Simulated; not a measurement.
## Anharmonic phonons and stability of Ce (Fm-3m)

How do the phonons of Ce change with temperature at fixed cell?

Main program and level: unnamed code; DFT PBEsol, scalar-relativistic, plane waves, PAW; PAW set soft_1.

## (1) Set-up

The structure is cubic, space group Fm-3m (No. 225). Conventional cell: a = 5.161 Å, b = 5.161 Å, c = 5.161 Å, α = 90.00°, β = 90.00°, γ = 90.00°. Ce has 12 Ce at 3.65 Å nearest.

## (2) Probe on a coarse mesh

Before spending time, one coarse run tells the gap and the pressure of the starting cell.

Input file input.yaml:

```yaml
crystal:
  lattice:
    - [0.0, 2.5806, 2.5806]
    - [2.5806, 0.0, 2.5806]
    - [2.5806, 2.5806, 0.0]
  atoms:
    - { symbol: Ce, position: [0.0, 0.0, 0.0] }
kpoints:
  mp_grid: { grid: [6, 6, 6] }
hamiltonian:
  xc: pbesol
  pseudopotentials: { kind: paw, paw: { folder: soft_1 }, xc_functional: pbe }
scf:
  occupations: { method: gaussian, width: 0.1 }
  lower_state_search: "off"
output:
  forces: true
  stress: true
  eigenvalues: true
```

Run with:

```bash
dft run input.yaml --threads 8 --pin off --max-ram 16384MiB --backend cpu --events-out ev --progress --plain --runs-dir out
```

Numbers of over 12 decimals in the logs are rounded to 6 here.

The program printed:

```text
band count auto-derived: 16 (N_el = 12.0; filled up to band 6; 10 by the electrons, moments and atoms)
Engine: dft, aarch64-unknown-linux-gnu
Pseudopotentials: kind: paw
Pseudopotential: Ce, paw, valence charge 12, recommended cutoff 420 eV (normal), soft_1/Ce.paw
Functional definition: PBEsol
  exchange = pbesol_x
  correlation = pbesol_c
Crystal: 1 atoms, lattice volume = 34.371 Å³
Basis set: ecut = 420 eV, 645 PW (Γ), exchange–correlation on 50×50×50 points (8 copies of the dense FFT grid, shifted against one another)
Bands: 16, of which v1, the nominal top of the filled ones, is band 6 counted from 1 (5 counted from 0)
Symmetry: 48 space group operations
Space group: Fm-3m (ITA 225), of the structure as read, at distance tolerance 3.3e-5 Å
k-points: 16 of 216
Non-local potential: Ce, projectors of the file, l = 0: 3, l = 1: 2, l = 2: 2, l = 3: 3
PAW form: soft (Blöchl's): semilocal exchange-correlation on the pseudo side does not see the compensation charge
PAW frozen core: Ce, regenerated for the run's functional, and the local potential with it (the file was generated under x = pbe(κ = 0.804, μ = 0.219515), c = pbe(β = 0.066725))
PAW one-centre angular grid: Ce, 590 points (default); XC on 64 Gauss nodes
Initial density: superposition of atomic densities (chi_scale 0.1, normalization cell)
Initial wavefunctions: pseudopotential atomic-orbital guess
Functional: x = pbesol(κ = 0.804, μ = 0.123457), c = pbesol(β = 0.046)
SCF iter   1: F=—  HF=-6484.964108 eV  |F-HF|=—  |Δ(HF+E_count)|=         —  Δρ=7.14e-2  dr2=1.90e0  ethr=3.10e-3  ⟨swp⟩=5.4  Hψ=1120  notcnv=0
preconditioner: auto → none  [insulator: Δε(μ)=0.209 eV  Ē_g=12.235 eV  σ=0.100 eV  W_gap=0.69  n_scr=8 (ndim 8)  ℏωp=20.0 eV  f_vac=0.000  D(μ)=2.05/eV (n_scr^D=14)  ε∞_Penn≈3.7]
SCF iter   2: F=—  HF=-6484.759721 eV  |F-HF|=—  |Δ(HF+E_count)|=   2.04e-1  Δρ=3.13e-2  dr2=3.66e-1  ethr=3.10e-3  ⟨swp⟩=2.0  Hψ=515  notcnv=0  defer=18
SCF iter   3: F=—  HF=-6484.719219 eV  |F-HF|=—  |Δ(HF+E_count)|=   4.05e-2  Δρ=5.48e-3  dr2=9.34e-3  ethr=3.05e-3  ⟨swp⟩=2.0  Hψ=358  notcnv=0  defer=18
SCF iter   4: F=—  HF=-6484.718680 eV  |F-HF|=—  |Δ(HF+E_count)|=   5.38e-4  Δρ=3.17e-3  dr2=3.29e-3  ethr=7.79e-5  ⟨swp⟩=2.1  Hψ=349  notcnv=0  defer=25
SCF iter   5: F=—  HF=-6484.718379 eV  |F-HF|=—  |Δ(HF+E_count)|=   3.01e-4  Δρ=1.62e-3  dr2=8.74e-4  ethr=2.74e-5  ⟨swp⟩=1.0  Hψ=231  notcnv=0  defer=25
SCF iter   6: F=—  HF=-6484.718277 eV  |F-HF|=—  |Δ(HF+E_count)|=   1.02e-4  Δρ=3.50e-4  dr2=4.09e-5  ethr=7.28e-6  ⟨swp⟩=1.0  Hψ=231  notcnv=0  defer=25
SCF iter   7: F=—  HF=-6484.718272 eV  |F-HF|=—  |Δ(HF+E_count)|=   4.99e-6  Δρ=3.32e-5  dr2=3.49e-7  ethr=3.41e-7  ⟨swp⟩=1.1  Hψ=254  notcnv=0  defer=25
SCF iter   8: F=-6484.718272 eV  HF=-6484.718272 eV  |F-HF|=1.10e-9  |Δ(HF+E_count)|=   1.61e-8  Δρ=4.03e-6  dr2=2.24e-9  ethr=8.33e-10  ⟨swp⟩=8.5  Hψ=1141  notcnv=0
SCF 1 converged in 8 iterations: F = -6484.718272 eV  dr2 = 2.24e-9
  greatest PAW one-centre occupation: 0.979 electrons in one spin orbital (limit 2), on the Ce atom at site 0 (counted from 0), in its partial waves of l = 0
SCF converged after 8 iterations
Free energy (F): -6484.718272 eV
Harris-Foulkes:  -6484.718272 eV  (|F-HF|=1.10e-9)
Internal energy: -6484.701486 eV  (E = F + TS)
E sigma→0 (E₀):  -6484.709879 eV
Entropy (-TS):   -0.016787 eV (-16.787 meV/atom)
Fermi energy:    11.597659 eV
--- Per-component energies (eV) ---
  E_band       = -36.074258
  E_kinetic    = 229.233936
  E_local      = -427.106855  (includes V_loc(G=0)·N_el)
  E_nonlocal   = 114.189893
  E_hartree    = 152.106911
  E_xc         = -141.522986
  E_vxc        = -166.258102  (∫ρ·V_xc dr)
  E_paw        = -5490.827698  (= ΣΔE_a)
  E_vpaw       = -90.347679  (= ΣTr[D̂ρ^β])
  E_aug_tail   = 0.000000  (compensation charges beyond the density's cutoff)
  E_ewald      = -921.000536
  E_core_change = 0.225850  (= ΣΔE_core)
  E_smearing   = -0.016787  (= −TS)
  E_closure    = 0.000000  (closes the sum)
  Σ components = -6484.718272   (vs F -6484.718272, Δ=0.00e0)
--- Forces (eV/Å), atoms counted from 1 ---
  atom   1  Ce     0.00000000     0.00000000    -0.00000000
  max |Σ_I F_I| component: 1.90e-32 eV/Å
--- Stress (GPa, compression-positive) ---
       -8.865098       0.000000       0.000000
        0.000000      -8.865098       0.000000
        0.000000       0.000000      -8.865098
  P = ⅓ Tr σ = -8.8651 GPa (-88.651 kbar)
--- Band table (eV; the first three rows and the last of 16) ---
  k-point 0: bands = [... 2 lower, -5.0181, -5.0181, 8.3446, 11.5710, 11.8838, 11.8838, 11.8838, 12.3368, ... 6 higher]
  k-point 1: bands = [... 2 lower, -5.0651, -5.0651, 9.1248, 11.4692, 11.8277, 11.9204, 11.9204, 12.1483, ... 6 higher]
  k-point 2: bands = [... 2 lower, -5.1569, -5.1569, 9.9478, 11.6788, 11.8681, 11.9508, 11.9508, 12.0947, ... 6 higher]
  k-point 15: bands = [... 2 lower, -5.7517, -5.5544, 10.4321, 11.1046, 11.8738, 11.8956, 12.0164, 12.0336, ... 6 higher]
```

It took 0.77 s on 8 threads of Arm Neoverse V1, shared host; peak memory 0.25 GiB.

This run has no spin polarisation, although Ce can carry a moment.

Numbers from this step:

```
pressure          : -8.865 GPa
volume per atom   : 34.37 Å³/atom
gap on the k-mesh : 0 eV
```

The start is under -8.9 GPa at this level and looks like a metal on this mesh.

## (3) A loose first relaxation

The start is far from rest, so a relaxation with loose thresholds first brings it near the minimum.

input.yaml: that of step 2 with these lines changed.

```diff
@@ -19 +19,6 @@
   eigenvalues: true
+relax:
+  adjacent_minimum: "off"
+  f_tol: 0.05
+  max_steps: 80
+  cell: { stress_tol: 0.5 }
```

The program printed:

```text
[...]
Crystal: 1 atoms, lattice volume = 34.371 Å³
Basis set: ecut = 420 eV, 645 PW (Γ), exchange–correlation on 50×50×50 points (8 copies of the dense FFT grid, shifted against one another)
Bands: 16, of which v1, the nominal top of the filled ones, is band 6 counted from 1 (5 counted from 0)
Symmetry: 48 space group operations
[...]
k-points: 16 of 216
[...]
SCF iter   1: F=—  HF=-6484.964108 eV  |F-HF|=—  |Δ(HF+E_count)|=         —  Δρ=7.14e-2  dr2=1.90e0  ethr=3.10e-3  ⟨swp⟩=5.4  Hψ=1120  notcnv=0
[...]
SCF iter   8: F=-6484.718272 eV  HF=-6484.718272 eV  |F-HF|=1.10e-9  |Δ(HF+E_count)|=   1.61e-8  Δρ=4.03e-6  dr2=2.24e-9  ethr=8.33e-10  ⟨swp⟩=8.5  Hψ=1141  notcnv=0
SCF 1 converged in 8 iterations: F = -6484.718272 eV  dr2 = 2.24e-9
[...]
relax step   1: F+E_penalty+E_count = -6484.71827220 eV  Δ(F+E_penalty+E_count) = +0.000e0 eV  max|allowed force component| = 0.000e0 eV/Å  Δτ_max = 0.0000 Å  P = -8.865 GPa  Ω = 34.371 Å³  (8 SCF iters, dr2 threshold 1.00e-7 eV, accepted)
Crystal: 1 atoms, lattice volume = 29.585 Å³
Basis set: ecut = 420 eV, 561 PW (Γ), exchange–correlation on 50×50×50 points (8 copies of the dense FFT grid, shifted against one another)
[...]
SCF iter   1: F=—  HF=-6485.023974 eV  |F-HF|=—  |Δ(HF+E_count)|=         —  Δρ=3.82e-2  dr2=4.57e-1  ethr=3.10e-3  ⟨swp⟩=4.1  Hψ=1259  notcnv=0
[...]
SCF iter   6: F=-6484.957267 eV  HF=-6484.957267 eV  |F-HF|=1.33e-8  |Δ(HF+E_count)|=   1.56e-7  Δρ=7.79e-6  dr2=1.35e-8  ethr=8.33e-10  ⟨swp⟩=8.7  Hψ=1178  notcnv=0
SCF 2 converged in 6 iterations: F = -6484.957267 eV  dr2 = 1.35e-8
relax step   2: F+E_penalty+E_count = -6484.95726686 eV  Δ(F+E_penalty+E_count) = -2.390e-1 eV  max|allowed force component| = 0.000e0 eV/Å  Δτ_max = 0.0000 Å  P = -6.806 GPa  Ω = 29.585 Å³  energy of the carried Pulay correction = +6.786e-5 eV  (6 SCF iters, dr2 threshold 1.00e-7 eV, accepted)
Crystal: 1 atoms, lattice volume = 25.266 Å³
Basis set: ecut = 420 eV, 531 PW (Γ), exchange–correlation on 50×50×50 points (8 copies of the dense FFT grid, shifted against one another)
iter 1 solved again at ethr=2.77e-3 eV; its pass at ethr=3.10e-3 eV (dr2=3.33e-1 eV) is discarded
[...]
SCF iter   6: F=-6485.090171 eV  HF=-6485.090171 eV  |F-HF|=6.15e-9  |Δ(HF+E_count)|=   1.67e-7  Δρ=5.76e-6  dr2=5.92e-9  ethr=8.33e-10  ⟨swp⟩=5.9  Hψ=1126  notcnv=0
SCF 3 converged in 6 iterations: F = -6485.090171 eV  dr2 = 5.92e-9
relax step   3: F+E_penalty+E_count = -6485.09017147 eV  Δ(F+E_penalty+E_count) = -1.329e-1 eV  max|allowed force component| = 0.000e0 eV/Å  Δτ_max = 0.0000 Å  P = -2.421 GPa  Ω = 25.266 Å³  energy of the carried Pulay correction = +1.385e-4 eV  (6 SCF iters, dr2 threshold 1.00e-7 eV, accepted)
[...]
relax step   4: F+E_penalty+E_count = -6485.09742613 eV  Δ(F+E_penalty+E_count) = -7.255e-3 eV  max|allowed force component| = 0.000e0 eV/Å  Δτ_max = 0.0000 Å  P = +1.528 GPa  Ω = 23.386 Å³  energy of the carried Pulay correction = +1.726e-4 eV  (6 SCF iters, dr2 threshold 1.00e-7 eV, accepted)
[...]
relax step   5: F+E_penalty+E_count = -6485.10025072 eV  Δ(F+E_penalty+E_count) = -2.825e-3 eV  max|allowed force component| = 0.000e0 eV/Å  Δτ_max = 0.0000 Å  P = -0.168 GPa  Ω = 24.079 Å³  energy of the carried Pulay correction = +1.597e-4 eV  (6 SCF iters, dr2 threshold 1.00e-7 eV, accepted)
Basis set: ecut = 420 eV, 459 PW (Γ), exchange–correlation on 48×48×48 points (8 copies of the dense FFT grid, shifted against one another)
[...]
SCF iter   8: F=-6485.100004 eV  HF=-6485.100004 eV  |F-HF|=3.64e-12  |Δ(HF+E_count)|=  2.73e-12  Δρ=3.64e-11  dr2=2.56e-19  ethr=1.00e-12  ⟨swp⟩=1.4  Hψ=585  notcnv=0
SCF 6 converged in 8 iterations: F = -6485.100004 eV  dr2 = 2.56e-19
relax step   6: F+E_penalty+E_count = -6485.10000360 eV  Δ(F+E_penalty+E_count) = +2.471e-4 eV  max|allowed force component| = 0.000e0 eV/Å  Δτ_max = 0.0000 Å  P = -0.165 GPa  Ω = 24.079 Å³  stress off target by 1.65e-1 GPa  SCF on the basis re-selected at this cell (its energy is not comparable with the rows above)  (8 SCF iters)
basis re-selected at this cell: Δ(F+E_penalty+E_count) = +2.471e-4 eV, ΔP = +0.003 GPa vs the last step (what re-selecting the basis moved, of the pressure what is left beyond the Pulay correction that the steps carried, after the strain that the cell walked since its last selection, with what the two solves' SCF thresholds leave and, on support functions, any second-order correction that the steps lacked; it is no measure of the basis error at this ecutwfc). The dense FFT grid was sized anew with the basis: this SCF ran on 24×24×24 points, the steps before it on 25×25×25, so part of this shift can come from that change (see relax.cell in the input reference). [rest of the remark cut]
SCF converged after 8 iterations
Free energy (F): -6485.100004 eV
[...]
Internal energy: -6485.092638 eV  (E = F + TS)
E sigma→0 (E₀):  -6485.096321 eV
Entropy (-TS):   -0.007366 eV (-7.366 meV/atom)
Fermi energy:    17.428944 eV
[...]
--- Stress (GPa, compression-positive) ---
       -0.164913      -0.000000      -0.000000
       -0.000000      -0.164913      -0.000000
       -0.000000      -0.000000      -0.164913
  P = ⅓ Tr σ = -0.1649 GPa (-1.649 kbar)
--- Band table (eV; the first three rows and the last of 16) ---
  k-point 0: bands = [... 2 lower, 1.8860, 1.8860, 14.8094, 17.1116, 17.8204, 17.8204, 17.8204, 18.7013, ... 6 higher]
  k-point 1: bands = [... 2 lower, 1.7650, 1.7650, 15.7931, 17.0045, 17.6925, 17.8694, 17.8694, 18.2364, ... 6 higher]
  k-point 2: bands = [... 2 lower, 1.5349, 1.5349, 15.4783, 17.3687, 17.9350, 17.9350, 18.1169, 18.1461, ... 6 higher]
  k-point 15: bands = [... 2 lower, -0.0344, 0.4534, 15.4376, 16.3367, 17.8377, 17.8432, 18.1821, 18.1958, ... 6 higher]
--- Relaxed structure (5 steps of the walk, 5 accepted, 1 SCFs on fresh bases) ---
  F+E_penalty+E_count = -6485.10000360 eV   max|allowed force component| = 0.000e0 eV/Å   (the final SCF, on the basis selected at the relaxed cell)
  cell:  # Å, volume = 24.0792 Å³
    - [0, 2.291944, 2.291944]
    - [2.291944, 0, 2.291944]
    - [2.291944, 2.291944, 0]
  atoms:
    - { symbol: Ce, position: [0.0, 0.0, 0.0] }
```

Wall time 1.2 s (8 threads); peak memory 0.25 GiB; 5.2 s of CPU time.

The steps of the relaxation:

| step | energy less that of the first step (eV) | largest force component (eV/Å) | pressure (GPa) | volume (Å³) |
| --- | --- | --- | --- | --- |
| 1 | 0.0000 | 0.0000 | -8.87 | 34.37 |
| 2 | -0.2390 | 0.0000 | -6.81 | 29.59 |
| 3 | -0.3719 | 0.0000 | -2.42 | 25.27 |
| 4 | -0.3792 | 0.0000 | 1.53 | 23.39 |
| 5 | -0.3820 | 0.0000 | -0.17 | 24.08 |
| 6* | -0.3817 | 0.0000 | -0.16 | 24.08 |

Relaxation steps marked * repeat the geometry before them on a plane-wave basis chosen anew for their cell, so energy and pressure can jump there.

| conventional cell, symmetrised | before | after | change |
| --- | --- | --- | --- |
| a (Å) | 5.161 | 4.584 | -11.2 % |
| b (Å) | 5.161 | 4.584 | -11.2 % |
| c (Å) | 5.161 | 4.584 | -11.2 % |
| volume (Å³/atom) | 34.37 | 24.08 | -29.9 % |

The relaxed structure:

```xyz
1
Lattice="0.0000 2.2919 2.2919 2.2919 0.0000 2.2919 2.2919 2.2919 0.0000" Properties=species:S:1:pos:R:3 pbc="T T T"
Ce    0.0000    0.0000    0.0000
```

This step gave:

| Quantity | Value |
| --- | --- |
| pressure | -0.1649 GPa |
| volume per atom | 24.08 Å³/atom |

The relaxation ends with a pressure of -0.16 GPa.

(Part 1 of 3 ends here.)

[Logs are printed without paths, hosts, clocks, repeated set-up lines and the standing remarks that a program may print on its own settings, such as how far it seeks lower states.]

[Hosts, paths, dates, database ids (printed as entryN), source tags and the programs' standing remarks are cut or masked in the printed files.]

[A step with changed settings may run another functional than the one named; its input shows which.]

[Pressures of single members of a volume series are the stress at the run's cutoff; with an incomplete basis they can lie off −dE/dV of the same runs, and they are not shown converged.]
